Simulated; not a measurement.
# Pulling apart: apex to apex contact, between Pd (111) faces with pyramids, part 2 of 7

When does the contact break, and what does it conduct before?

The experiment to be reproduced. The histogram of clean palladium break junctions peaks at about 1.8 G0 for a one-atom contact (Csonka et al., Phys. Rev. Lett. (2004), arXiv:cond-mat/0404538).

DFT PBE, plane waves, PAW; relaxation of a junction, electrodes held but for their tips (the session's first sound run).

So far. Step 2 (Relaxing the junction, displacement 0 Å): The largest force component on a free atom ends at 0.032 eV/Å, under the limit of 0.05. The apex atoms end 2.62 Å apart.

### 3. The open system, displacement 0 Å

This step: DFT PBE, plane waves, PAW; transmission of a junction between electrodes.

The cell is now read as a scatterer between two semi-infinite leads, named by two sites one period apart. The scattering states in its self-consistent potential are matched to the leads' states at each energy. A mesh across the current samples the surface zone of the faces.

Contents of input.yaml:

```yaml
crystal:
  lattice:
    - [8.3580021536, 0.0, 0.0]
    - [4.1790010768, 7.2382421899, 0.0]
    - [0.0, 0.0, 22.6617747831]
  atoms:
    - { symbol: Pd, position: [0.722222222, 0.722222222, 0.0] }
    - { symbol: Pd, position: [0.722222222, 0.055555556, 0.0] }
    - { symbol: Pd, position: [0.722222222, 0.388888889, 0.0] }
    - { symbol: Pd, position: [0.055555556, 0.722222222, 0.0] }
    - { symbol: Pd, position: [0.0555555557, 0.0555555557, 0.0] }
    - { symbol: Pd, position: [0.0555555557, 0.3888888887, 0.0] }
    - { symbol: Pd, position: [0.388888889, 0.722222222, 0.0] }
    - { symbol: Pd, position: [0.3888888887, 0.0555555557, 0.0] }
    - { symbol: Pd, position: [0.388888889, 0.388888889, 0.0] }
    - { symbol: Pd, position: [0.8333333333, 0.8333333333, 0.100378725] }
    - { symbol: Pd, position: [0.833333333, 0.166666667, 0.100378725] }
    - { symbol: Pd, position: [0.833333333, 0.5, 0.100378725] }
    - { symbol: Pd, position: [0.166666667, 0.833333333, 0.100378725] }
    - { symbol: Pd, position: [0.1666666667, 0.1666666667, 0.100378725] }
    - { symbol: Pd, position: [0.166666667, 0.5, 0.100378725] }
    - { symbol: Pd, position: [0.5, 0.833333333, 0.100378725] }
    - { symbol: Pd, position: [0.5, 0.166666667, 0.100378725] }
    - { symbol: Pd, position: [0.5, 0.5, 0.100378725] }
    - { symbol: Pd, position: [0.9444444443, 0.9444444443, 0.20075745] }
    - { symbol: Pd, position: [0.944444444, 0.277777778, 0.20075745] }
    - { symbol: Pd, position: [0.9444444443, 0.6111111113, 0.20075745] }
    - { symbol: Pd, position: [0.277777778, 0.944444444, 0.20075745] }
    - { symbol: Pd, position: [0.277777778, 0.277777778, 0.20075745] }
    - { symbol: Pd, position: [0.277777778, 0.611111111, 0.20075745] }
    - { symbol: Pd, position: [0.6111111113, 0.9444444443, 0.20075745] }
    - { symbol: Pd, position: [0.611111111, 0.277777778, 0.20075745] }
    - { symbol: Pd, position: [0.611111111, 0.611111111, 0.20075745] }
    - { symbol: Pd, position: [0.3904092344, 0.3904092344, 0.2974780713] }
    - { symbol: Pd, position: [0.7191815311, 0.3904092344, 0.2974780713] }
    - { symbol: Pd, position: [0.3904092344, 0.7191815311, 0.2974780713] }
    - { symbol: Pd, position: [0.5, 0.5, 0.392010435] }
    - { symbol: Pd, position: [0.5, 0.5, 0.50761084] }
    - { symbol: Pd, position: [0.6095907656, 0.6095907656, 0.6021432037] }
    - { symbol: Pd, position: [0.2808184689, 0.6095907656, 0.6021432037] }
    - { symbol: Pd, position: [0.6095907656, 0.2808184689, 0.6021432037] }
    - { symbol: Pd, position: [0.388888889, 0.388888889, 0.698863825] }
    - { symbol: Pd, position: [0.388888889, 0.722222222, 0.698863825] }
    - { symbol: Pd, position: [0.3888888887, 0.0555555557, 0.698863825] }
    - { symbol: Pd, position: [0.722222222, 0.388888889, 0.698863825] }
    - { symbol: Pd, position: [0.722222222, 0.722222222, 0.698863825] }
    - { symbol: Pd, position: [0.722222222, 0.055555556, 0.698863825] }
    - { symbol: Pd, position: [0.0555555557, 0.3888888887, 0.698863825] }
    - { symbol: Pd, position: [0.055555556, 0.722222222, 0.698863825] }
    - { symbol: Pd, position: [0.0555555557, 0.0555555557, 0.698863825] }
    - { symbol: Pd, position: [0.5, 0.5, 0.79924255] }
    - { symbol: Pd, position: [0.5, 0.833333333, 0.79924255] }
    - { symbol: Pd, position: [0.5, 0.166666667, 0.79924255] }
    - { symbol: Pd, position: [0.833333333, 0.5, 0.79924255] }
    - { symbol: Pd, position: [0.8333333333, 0.8333333333, 0.79924255] }
    - { symbol: Pd, position: [0.833333333, 0.166666667, 0.79924255] }
    - { symbol: Pd, position: [0.166666667, 0.5, 0.79924255] }
    - { symbol: Pd, position: [0.166666667, 0.833333333, 0.79924255] }
    - { symbol: Pd, position: [0.1666666667, 0.1666666667, 0.79924255] }
    - { symbol: Pd, position: [0.611111111, 0.611111111, 0.899621275] }
    - { symbol: Pd, position: [0.6111111113, 0.9444444443, 0.899621275] }
    - { symbol: Pd, position: [0.611111111, 0.277777778, 0.899621275] }
    - { symbol: Pd, position: [0.9444444443, 0.6111111113, 0.899621275] }
    - { symbol: Pd, position: [0.9444444443, 0.9444444443, 0.899621275] }
    - { symbol: Pd, position: [0.944444444, 0.277777778, 0.899621275] }
    - { symbol: Pd, position: [0.277777778, 0.611111111, 0.899621275] }
    - { symbol: Pd, position: [0.277777778, 0.944444444, 0.899621275] }
    - { symbol: Pd, position: [0.277777778, 0.277777778, 0.899621275] }
kpoints:
  mp_grid: { grid: [4, 4, 1] }
scf:
  occupations: { method: fermi_dirac, width: 0.1 }
hamiltonian:
  xc: pbe
output:
  transmission:
    leads: [[53, 0]]
    e_range: [-0.42, 0.42]
    de: 0.035
    kmesh: [4, 4]
  write_potential: true
  write_density: true
  volumetric_format: npy
```

Launch:

```bash
dft run input.yaml --threads 16 --pin off --max-ram 61440MiB --backend cuda --events-out ev --progress --plain --runs-dir out --max-vram 78GiB
```

Numbers of over 12 decimals in the logs are rounded to 6 here.

What it wrote:

```text
[...]
Crystal: 62 atoms, lattice volume = 1370.975 Å³
Basis set: ecut = 420 eV, 26643 PW (Γ)
Bands: 670, of which v1, the nominal top of the filled ones, is band 558 counted from 1 (557 counted from 0)
Symmetry: 12 space group operations
[...]
k-points: 4 of 16
[...]
SCF iter   1: F=—  HF=-432303.540529 eV  |F-HF|=—  |Δ(HF+E_count)|=         —  Δρ=1.83e-2  dr2=7.55e1  ethr=1.77e-3  ⟨swp⟩=6.0  Hψ=8996  notcnv=0  defer=234
[...]
SCF iter   6: F=—  HF=-432302.998075 eV  |F-HF|=—  |Δ(HF+E_count)|=   2.05e-2  Δρ=1.95e-4  dr2=1.15e-3  ethr=1.03e-6  ⟨swp⟩=2.0  Hψ=3710  notcnv=0  defer=271
[...]
SCF iter  11: F=—  HF=-432302.998296 eV  |F-HF|=—  |Δ(HF+E_count)|=   3.53e-8  Δρ=4.07e-6  dr2=4.93e-7  ethr=1.02e-10  ⟨swp⟩=2.2  Hψ=3739  notcnv=0  defer=253
[...]
SCF iter  13: F=-432302.998296 eV  HF=-432302.998296 eV  |F-HF|=3.38e-8  |Δ(HF+E_count)|=   6.75e-9  Δρ=1.13e-6  dr2=3.62e-8  ethr=8.96e-12  ⟨swp⟩=11.5  Hψ=8658  notcnv=0
SCF 1 converged in 13 iterations: F = -432302.998296 eV  dr2 = 3.62e-8
[...]
transmission: 20 of 144 steps passed
transmission: 30 of 144 steps passed
[...]
transmission: 144 of 144 steps passed
[...]
SCF converged after 13 iterations
[...]
--- Transmission ---
  basis      : 517 plane waves across, 36 finite elements along
  points     : 4, standing for a mesh of 4 x 4
  on the GPU : 3 of these points; the CPU solved the others: they were too small for the GPU, or it had no memory for them, could not solve them or had refused or failed an earlier call
  filling    : by the input's occupations and mesh, since the crystals that have channels conduct as metals do. If one of these is a semiconductor, that mesh has misplaced its level
  energies   : 25 from -0.420000 to 0.420000 eV about the Fermi level, 0.035000 eV apart; the leads are filled to 0.000000 eV, and channels, transmission and decay are at 0.000000 eV
  crystal 0  : Pd9, at the sites [53, 0], period 2.2748 Å, over 13.65 Å; its Hamiltonian steps by up to 58.1 meV: too much for a lead, lay more layers or, if its atoms are ordered, name the step of that order
    offset         : up to 0.0000 Å between an atom of the period and one for which it stands
    filled         : 45.4 meV over the level at which it is neutral
    channels       : 1.056250e1 a spin
    conductance    : 1.4608e15 S/m² at 300 K; may be off by some 0.4 % by where its bands' edges are placed, 13.1 % from the k-mesh, 17.8 % from the distance to neutral
  junction   : crystal 0 to crystal 0, -0.44 to 19.95 Å
    transmission   : 2.172273e0 a spin
    conductance    : 2.7546e14 S/m² at 300 K (2.8787e14 on every other point, 2.7614e14 on every other energy)
    error estimate : 0.2 % from the energy spacing and 60.0 % from band edges of the leads and from resonances (wavevectors taken as independent; lower de), 7.9 % from the k-mesh, 48.2 % from the steps of its leads' Hamiltonians or their offsets (lay more layers), 3.0 % from the distance to neutral
    resistance     : 2.9354e-3 Ω µm² beyond half of each lead's own
```

Wall time 4.8 min (1 × NVIDIA GB200 with 16 threads of Arm Neoverse V2, shared host); peak memory 10 GiB.

This step gave:

```yaml
energy_at_zero_smearing: -432300.8705 eV
transmission_at_the_energy_nearest_the_fermi_level_one_spin: 2.172
step_of_the_lead_s_hamiltonian: 58.1 meV
conductance_of_the_junction: 2.151 G₀
conductance_of_the_bulk_lead_a_3x3_cell_mean_over_the_mesh: 11.41 G₀
channels_of_the_bulk_lead_one_spin_mean_over_the_mesh: 10.56
```

Table of transmission, one spin by energy, zero at the Fermi level:

```csv
energy (eV),"transmission, one spin"
-0.420,2.07
-0.385,2.31
-0.350,2.62
-0.315,2.62
-0.280,2.58
-0.245,2.56
-0.210,2.44
-0.175,2.54
-0.140,2.46
-0.105,2.54
-0.070,2.30
-0.035,2.03
0.000,2.17
0.035,2.17
0.070,2.12
0.105,1.98
0.140,1.56
0.175,1.16
0.210,1.08
0.245,1.01
0.280,0.994
0.315,0.985
0.350,0.977
0.385,0.968
0.420,0.961
```

Table of open channels of the lead, one spin by energy, zero at the Fermi level:

```csv
energy (eV),"open channels of the lead, one spin"
-0.420,16
-0.385,16.1
-0.350,18
-0.315,17.9
-0.280,18.4
-0.245,18.8
-0.210,16.9
-0.175,17.6
-0.140,18
-0.105,15.8
-0.070,15.6
-0.035,12.1
0.000,10.6
0.035,10.2
0.070,10.2
0.105,8.31
0.140,6.81
0.175,6.44
0.210,6.44
0.245,4.38
0.280,4.19
0.315,4.19
0.350,4.19
0.385,4.19
0.420,4.94
```

Planar mean of the electrostatic potential energy, less the Fermi level against z:

```csv
z (Å),"planar mean of the electrostatic potential energy, less the Fermi level (eV)"
0.0,-18.0
0.5,-9.53
1.0,0.505
1.5,-2.88
2.0,-14.9
2.5,-15.7
3.0,-3.94
3.5,0.708
4.0,-8.16
4.5,-17.7
5.0,-10.7
5.5,0.593
6.0,1.70
6.5,-1.76
7.0,-1.63
7.5,2.24
8.0,3.87
8.5,3.09
9.0,2.68
9.5,3.80
10.0,4.75
10.5,4.66
11.0,3.49
11.5,2.62
12.0,3.34
12.5,3.88
13.0,1.31
13.5,-2.23
14.0,-1.00
14.5,2.03
15.0,-1.20
15.5,-13.3
16.0,-16.8
16.5,-5.33
17.0,1.08
17.5,-6.74
18.0,-17.4
18.5,-12.2
19.0,-0.835
19.5,-0.833
20.0,-12.4
20.5,-17.3
21.0,-6.74
21.5,0.793
22.0,-5.49
22.5,-16.8
```

By hand: the program gives 2.7546 × 10^14 S/m² over the cell's cross-section of 60.50 Å² = 6.050 × 10^-19 m², so one cell conducts 1.666 × 10^-4 S. Divided by G0 = 2e²/h = 7.748 × 10^-5 S this is 2.15 G0, a resistance of 6.00 kΩ.

The conductance is 2.15 G₀. The lead's Hamiltonian steps by 58.1 meV, which the program calls too much for a lead. The largest term of the program's error estimate is 60 %, from band edges of the leads and from resonances.

### 4. Relaxation of the scattering region, displacement 0.3 Å

This step: DFT PBE, plane waves, PAW; relaxation of a junction, electrodes held but for their tips.

The electrodes are moved to a displacement of 0.3 Å, starting from the last relaxed geometry, with the added length put in thirds behind each tip atom and into one gap between the tips; the free atoms then relax.

The cell differs from the one that the last finished run ended in (c 22.662 → 22.962 Å).

Contents of input.yaml:

```yaml
crystal:
  lattice:
    - [8.3580021536, 0.0, 0.0]
    - [4.1790010768, 7.2382421899, 0.0]
    - [0.0, 0.0, 22.9617747831]
  atoms:
    - { symbol: Pd, position: [0.722222222, 0.722222222, 0.0] }
    - { symbol: Pd, position: [0.722222222, 0.055555556, 0.0] }
    - { symbol: Pd, position: [0.722222222, 0.388888889, 0.0] }
    - { symbol: Pd, position: [0.055555556, 0.722222222, 0.0] }
    - { symbol: Pd, position: [0.055555556, 0.055555556, 0.0] }
    - { symbol: Pd, position: [0.055555556, 0.388888889, 0.0] }
    - { symbol: Pd, position: [0.388888889, 0.722222222, 0.0] }
    - { symbol: Pd, position: [0.388888889, 0.055555556, 0.0] }
    - { symbol: Pd, position: [0.388888889, 0.388888889, 0.0] }
    - { symbol: Pd, position: [0.833333333, 0.833333333, 0.099067258] }
    - { symbol: Pd, position: [0.833333333, 0.166666667, 0.099067258] }
    - { symbol: Pd, position: [0.833333333, 0.5, 0.099067258] }
    - { symbol: Pd, position: [0.166666667, 0.833333333, 0.099067258] }
    - { symbol: Pd, position: [0.166666667, 0.166666667, 0.099067258] }
    - { symbol: Pd, position: [0.166666667, 0.5, 0.099067258] }
    - { symbol: Pd, position: [0.5, 0.833333333, 0.099067258] }
    - { symbol: Pd, position: [0.5, 0.166666667, 0.099067258] }
    - { symbol: Pd, position: [0.5, 0.5, 0.099067258] }
    - { symbol: Pd, position: [0.944444444, 0.944444444, 0.198134515] }
    - { symbol: Pd, position: [0.944444444, 0.277777778, 0.198134515] }
    - { symbol: Pd, position: [0.944444444, 0.611111111, 0.198134515] }
    - { symbol: Pd, position: [0.277777778, 0.944444444, 0.198134515] }
    - { symbol: Pd, position: [0.277777778, 0.277777778, 0.198134515] }
    - { symbol: Pd, position: [0.277777778, 0.611111111, 0.198134515] }
    - { symbol: Pd, position: [0.611111111, 0.944444444, 0.198134515] }
    - { symbol: Pd, position: [0.611111111, 0.277777778, 0.198134515] }
    - { symbol: Pd, position: [0.611111111, 0.611111111, 0.198134515] }
    - { symbol: Pd, position: [0.390409234, 0.390409234, 0.293591463] }
    - { symbol: Pd, position: [0.719181531, 0.390409234, 0.293591463] }
    - { symbol: Pd, position: [0.390409234, 0.719181531, 0.293591463] }
    - { symbol: Pd, position: [0.5, 0.5, 0.391243807] }
    - { symbol: Pd, position: [0.5, 0.5, 0.509688935] }
    - { symbol: Pd, position: [0.609590766, 0.609590766, 0.607341279] }
    - { symbol: Pd, position: [0.280818469, 0.609590766, 0.607341279] }
    - { symbol: Pd, position: [0.609590766, 0.280818469, 0.607341279] }
    - { symbol: Pd, position: [0.388888889, 0.388888889, 0.702798227] }
    - { symbol: Pd, position: [0.388888889, 0.722222222, 0.702798227] }
    - { symbol: Pd, position: [0.388888889, 0.055555556, 0.702798227] }
    - { symbol: Pd, position: [0.722222222, 0.388888889, 0.702798227] }
    - { symbol: Pd, position: [0.722222222, 0.722222222, 0.702798227] }
    - { symbol: Pd, position: [0.722222222, 0.055555556, 0.702798227] }
    - { symbol: Pd, position: [0.055555556, 0.388888889, 0.702798227] }
    - { symbol: Pd, position: [0.055555556, 0.722222222, 0.702798227] }
    - { symbol: Pd, position: [0.055555556, 0.055555556, 0.702798227] }
    - { symbol: Pd, position: [0.5, 0.5, 0.801865485] }
    - { symbol: Pd, position: [0.5, 0.833333333, 0.801865485] }
    - { symbol: Pd, position: [0.5, 0.166666667, 0.801865485] }
    - { symbol: Pd, position: [0.833333333, 0.5, 0.801865485] }
    - { symbol: Pd, position: [0.833333333, 0.833333333, 0.801865485] }
    - { symbol: Pd, position: [0.833333333, 0.166666667, 0.801865485] }
    - { symbol: Pd, position: [0.166666667, 0.5, 0.801865485] }
    - { symbol: Pd, position: [0.166666667, 0.833333333, 0.801865485] }
    - { symbol: Pd, position: [0.166666667, 0.166666667, 0.801865485] }
    - { symbol: Pd, position: [0.611111111, 0.611111111, 0.900932742] }
    - { symbol: Pd, position: [0.611111111, 0.944444444, 0.900932742] }
    - { symbol: Pd, position: [0.611111111, 0.277777778, 0.900932742] }
    - { symbol: Pd, position: [0.944444444, 0.611111111, 0.900932742] }
    - { symbol: Pd, position: [0.944444444, 0.944444444, 0.900932742] }
    - { symbol: Pd, position: [0.944444444, 0.277777778, 0.900932742] }
    - { symbol: Pd, position: [0.277777778, 0.611111111, 0.900932742] }
    - { symbol: Pd, position: [0.277777778, 0.944444444, 0.900932742] }
    - { symbol: Pd, position: [0.277777778, 0.277777778, 0.900932742] }
kpoints:
  mp_grid: { grid: [2, 2, 1] }
scf:
  occupations: { method: fermi_dirac, width: 0.1 }
hamiltonian:
  xc: pbe
relax:
  constraints:
    - { sites: [0, 1, 2, 3, 4, 5, 6, 7, 8, 9, 10, 11, 12, 13, 14, 15, 16, 17, 18, 19, 20, 21, 22, 23, 24, 25, 26, 35, 36, 37, 38, 39, 40, 41, 42, 43, 44, 45, 46, 47, 48, 49, 50, 51, 52, 53, 54, 55, 56, 57, 58, 59, 60, 61] }
  f_tol: 0.05
  max_steps: 45
```

What it wrote:

```text
[...]
Crystal: 62 atoms, lattice volume = 1389.124 Å³
Basis set: ecut = 420 eV, 27017 PW (Γ), exchange–correlation on 120×120×320 points (8 copies of the dense FFT grid, shifted against one another)
Bands: 670, of which v1, the nominal top of the filled ones, is band 558 counted from 1 (557 counted from 0)
Symmetry: 12 space group operations
[...]
k-points: 2 of 4
[...]
- { symbol: Pd, position: [0.055556, 0.388889, 1.451613199043497e-10] }
    - { symbol: Pd, position: [0.388888889, 0.722222222, 1.451613199043497e-10] }
    - { symbol: Pd, position: [0.388889, 0.055556, 1.451613199043497e-10] }
    - { symbol: Pd, position: [0.388889, 0.388888889, 1.451613199043497e-10] }
    - { symbol: Pd, position: [0.833333, 0.833333, 0.099067] }
[...]
- { symbol: Pd, position: [0.944444, 0.277777778, 0.900933] }
    - { symbol: Pd, position: [0.277778, 0.611111111, 0.900933] }
    - { symbol: Pd, position: [0.277778, 0.944444, 0.900933] }
    - { symbol: Pd, position: [0.277778, 0.277777778, 0.900933] }
[key lines of the parts left out:]
SCF converged after 5 iterations
```

Elapsed: 3.1 s, on 1 × NVIDIA GB200 with 16 threads; peak memory 1.5 GiB.

Step by step:

```csv
step,energy less that of the first step (eV),largest force component (eV/Å)
1,0.0000,0.3620
2,-0.0235,0.0496
3,-0.0235,0.0496
```

Forces are held to the 12 operations that the run works with; a distortion that breaks them can't arise in this run.

The atoms that moved most (Å):

```csv
atom,dx,dy,dz,length
Pd32,0.000,0.000,0.036,0.036
Pd31,0.000,0.000,-0.036,0.036
Pd28,0.012,0.007,0.014,0.019
Pd33,-0.012,-0.007,-0.014,0.019
Pd30,0.000,-0.014,0.014,0.019
Pd29,-0.012,0.007,0.014,0.019
Pd34,0.012,-0.007,-0.014,0.019
Pd35,0.000,0.014,-0.014,0.019
```

By hand: the energy changes by +0.2901 eV over 0.30 Å, a mean force of 0.967 eV/Å × 1.602 = 1.55 nN, on the relaxations' thin mesh.

The largest force component on a free atom ends at 0.050 eV/Å, under the limit of 0.05. The apex atoms end 2.79 Å apart.

(Continued in part 3 of 7.)

[Logs are printed without paths, hosts, clocks, repeated set-up lines and the standing remarks that a program may print on its own settings, such as how far it seeks lower states.]

[Hosts, paths, dates, database ids (printed as entryN), source tags and the programs' standing remarks are cut or masked in the printed files.]
